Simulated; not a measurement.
# Preparing GaAs (F-43m) as a host crystal

Before any defect goes in: GaAs (F-43m) at rest, and how it screens a charge.

Calculated with an electronic-structure code; plane-wave PAW DFT, PBEsol; relaxation of the host's cell and atoms; PAW set soft_1, in the first sound run; inputs show where later runs differ.

Report form: the programs' logs are mostly left out.

## (1) Set-up

Symmetry: F-43m, No. 216, cubic system. The conventional cell has a = 5.660 Å, b = 5.660 Å, c = 5.660 Å, α = 90.00°, β = 90.00°, γ = 90.00°. Ga has 4 As at 2.45 Å nearest. Nearest to As lie 4 Ga at 2.45 Å. Farther neighbours are not listed.

## (2) Host cell relaxation

Cell and atoms are relaxed together, until forces and stress fall under their thresholds.

Input file cell/input.yaml:

```yaml
crystal:
  lattice:
    - [0.0, 2.83, 2.83]
    - [2.83, 0.0, 2.83]
    - [2.83, 2.83, 0.0]
  atoms:
    - { symbol: Ga, position: [0.0, 0.0, 0.0] }
    - { symbol: As, position: [0.25, 0.25, 0.25] }
basis:
  ecutwfc: 420
  xc_grid: 2
hamiltonian:
  xc: pbesol
  pseudopotentials: { kind: paw, paw: { folder: soft_1 }, xc_functional: pbe }
kpoints:
  mp_grid: { grid: [9, 9, 9] }
scf:
  occupations: { method: fixed }
  max_iter: 100
relax:
  f_tol: 0.005
  max_steps: 60
  cell: {}
output:
  forces: true
  stress: true
checkpoint:
  write: "../cell.run"
  compress: false
  write_wavefunctions: false
  write_every: 100000
```

The run is started by

```
dft run input.yaml --threads 32 --pin off --max-ram 84787MiB --backend cpu --events-out ev --progress --plain --runs-dir out
```

Wall time 0.87 s (32 threads of Arm Neoverse V2, shared host); peak memory 0.18 GiB.

Little changed from the start: no atom moved by 0.005 Å and no cell edge by 0.1 %.

Numbers from this step:

* pressure: -0.02788 GPa

## (3) Dielectric tensors of the host

The response to a uniform electric field gives the electronic dielectric tensor.

This step: plane-wave PAW DFPT, PBEsol; dielectric tensors, Born charges and zone-centre modes of the host; PAW set soft_1.

Input file eps/input.yaml:

```yaml
crystal:
  lattice:
    - [0.0, 2.83, 2.83]
    - [2.83, 0.0, 2.83]
    - [2.83, 2.83, 0.0]
  atoms:
    - { symbol: Ga, position: [0.0, 0.0, 0.0] }
    - { symbol: As, position: [0.25, 0.25, 0.25] }
basis:
  ecutwfc: 420
hamiltonian:
  xc: pbesol
  pseudopotentials: { kind: paw, paw: { folder: soft_1 }, xc_functional: pbe }
kpoints:
  mp_grid: { grid: [7, 7, 7] }
scf:
  occupations: { method: fixed }
  max_iter: 100
phonons:
  method: dfpt
  dielectric: true
  rigid_motions: translations
```

The job ended after 6.9 s (32 threads; peak memory 0.21 GiB).

Electronic dielectric tensor:

```
14.26  0.00  0.00
 0.00 14.26  0.00
 0.00  0.00 14.26
```

Static dielectric tensor:

```
16.21  0.00  0.00
 0.00 16.21  0.00
 0.00  0.00 16.21
```

The electronic dielectric tensor is isotropic, 14.26. The static dielectric tensor is isotropic, 16.21.

## (4) Host on a dense mesh

This step: plane-wave PAW DFT, PBEsol; single point of the defect-free host, a test of the k-point sampling; PAW set soft_1.

Input file dense/input.yaml:

```yaml
crystal:
  lattice:
    - [0.0, 2.83, 2.83]
    - [2.83, 0.0, 2.83]
    - [2.83, 2.83, 0.0]
  atoms:
    - { symbol: Ga, position: [0.0, 0.0, 0.0] }
    - { symbol: As, position: [0.25, 0.25, 0.25] }
basis:
  ecutwfc: 420
  xc_grid: 2
hamiltonian:
  xc: pbesol
  pseudopotentials: { kind: paw, paw: { folder: soft_1 }, xc_functional: pbe }
kpoints:
  mp_grid: { grid: [9, 9, 9] }
scf:
  occupations: { method: fermi_dirac, width: 0.01 }
  max_iter: 100
  lower_state_search: "off"
checkpoint:
  write: "../dense.run"
  compress: false
  write_wavefunctions: false
  write_every: 100000
```

Wall time 0.45 s (32 threads); peak memory 0.12 GiB; 4.8 s of CPU time.

## (5) Defect free supercell at the zone centre

The supercell is run at the zone centre, to see how far that sampling misses the dense mesh.

System of this step: GaAs (F-43m). The cell holds 64 atoms: 32 Ga and 32 As. Its edges and angles: a = 11.320 Å, b = 11.320 Å, c = 11.320 Å, α = 90.0°, β = 90.0°, γ = 90.0°.

Input file pristine.sampling_gamma/input.yaml:

```yaml
crystal:
  lattice:
    - [11.32, 0.0, 0.0]
    - [0.0, 0.0, -11.32]
    - [0.0, 11.32, 0.0]
  atoms:
    - { symbol: Ga, position: [0.0, 0.0, 0.0] }
    - { symbol: Ga, position: [0.0, 0.25, 0.25] }
    - { symbol: Ga, position: [0.25, 0.0, 0.25] }
    - { symbol: Ga, position: [0.25, 0.25, 0.0] }
    - { symbol: As, position: [0.125, 0.125, 0.375] }
    - { symbol: As, position: [0.125, 0.375, 0.125] }
    - { symbol: As, position: [0.375, 0.125, 0.125] }
    - { symbol: As, position: [0.375, 0.375, 0.375] }
[... 52 atom lines left out ...]
    - { symbol: As, position: [0.625, 0.625, 0.875] }
    - { symbol: As, position: [0.625, 0.875, 0.625] }
    - { symbol: As, position: [0.875, 0.625, 0.625] }
    - { symbol: As, position: [0.875, 0.875, 0.875] }
basis:
  ecutwfc: 420
  xc_grid: 2
hamiltonian:
  xc: pbesol
  pseudopotentials: { kind: paw, paw: { folder: soft_1 }, xc_functional: pbe }
kpoints:
  mp_grid: { grid: [1, 1, 1] }
scf:
  occupations: { method: fermi_dirac, width: 0.01 }
  max_iter: 100
  lower_state_search: "off"
checkpoint:
  write: "../pristine.sampling_gamma.run"
  compress: false
  write_wavefunctions: false
  write_every: 100000
```

The run is started by

```
dft run input.yaml --threads 32 --pin off --max-ram 84787MiB --backend cuda --events-out ev --progress --plain --runs-dir out --max-vram 78GiB
```

Wall time 1.4 s (1 × NVIDIA GB200 with 32 threads); peak memory 1.1 GiB.

## (6) Defect free supercell at the quarter point

The supercell is run at one point off the zone centre, to see how far that sampling misses the dense mesh.

pristine.sampling_quarter/input.yaml, as its differences from pristine.sampling_gamma/input.yaml of step 5:

```diff
@@ -77,3 +77,3 @@
 kpoints:
-  mp_grid: { grid: [1, 1, 1] }
+  mp_grid: { grid: [1, 1, 1], shift: [0.25, 0.25, 0.25] }
 scf:
@@ -83,3 +83,3 @@
 checkpoint:
-  write: "../pristine.sampling_gamma.run"
+  write: "../pristine.sampling_quarter.run"
   compress: false
```

Wall time 1.4 s (1 × NVIDIA GB200 with 32 threads); peak memory 1.2 GiB.

## (7) Outcome

```yaml
primitive_cell_vectors_lengths: 4.002, 4.002, 4.002 Å
electronic_dielectric_constant: 14.26
static_dielectric_constant: 16.21
gap_on_the_k_mesh_of_the_response_run_pbesol: 0.42 eV
energy_an_atom_at_the_zone_centre_alone_less_that_on_the_dense_mesh: 0.102 eV
energy_an_atom_at_one_point_at_less_that_on_the_dense_mesh: 0.001 eV
```

In words: The k-mesh can miss the band edges, so this gap is an upper bound at this level. All at zero temperature.

[Logs are printed without paths, hosts, clocks, repeated set-up lines and the standing remarks that a program may print on its own settings, such as how far it seeks lower states.]

[Hosts, paths, dates, database ids (printed as entryN), source tags and the programs' standing remarks are cut or masked in the printed files.]

[Runs of the host that timed out are not shown.]

[For some hosts the program warned that the k-mesh of the response run may be too coarse for force constants and the static dielectric constant; such warnings are not always shown.]

[The program warned that the k-mesh of a response run behind this text may be too coarse: force constants, and the static dielectric constant and all else formed from them, are not shown converged.]
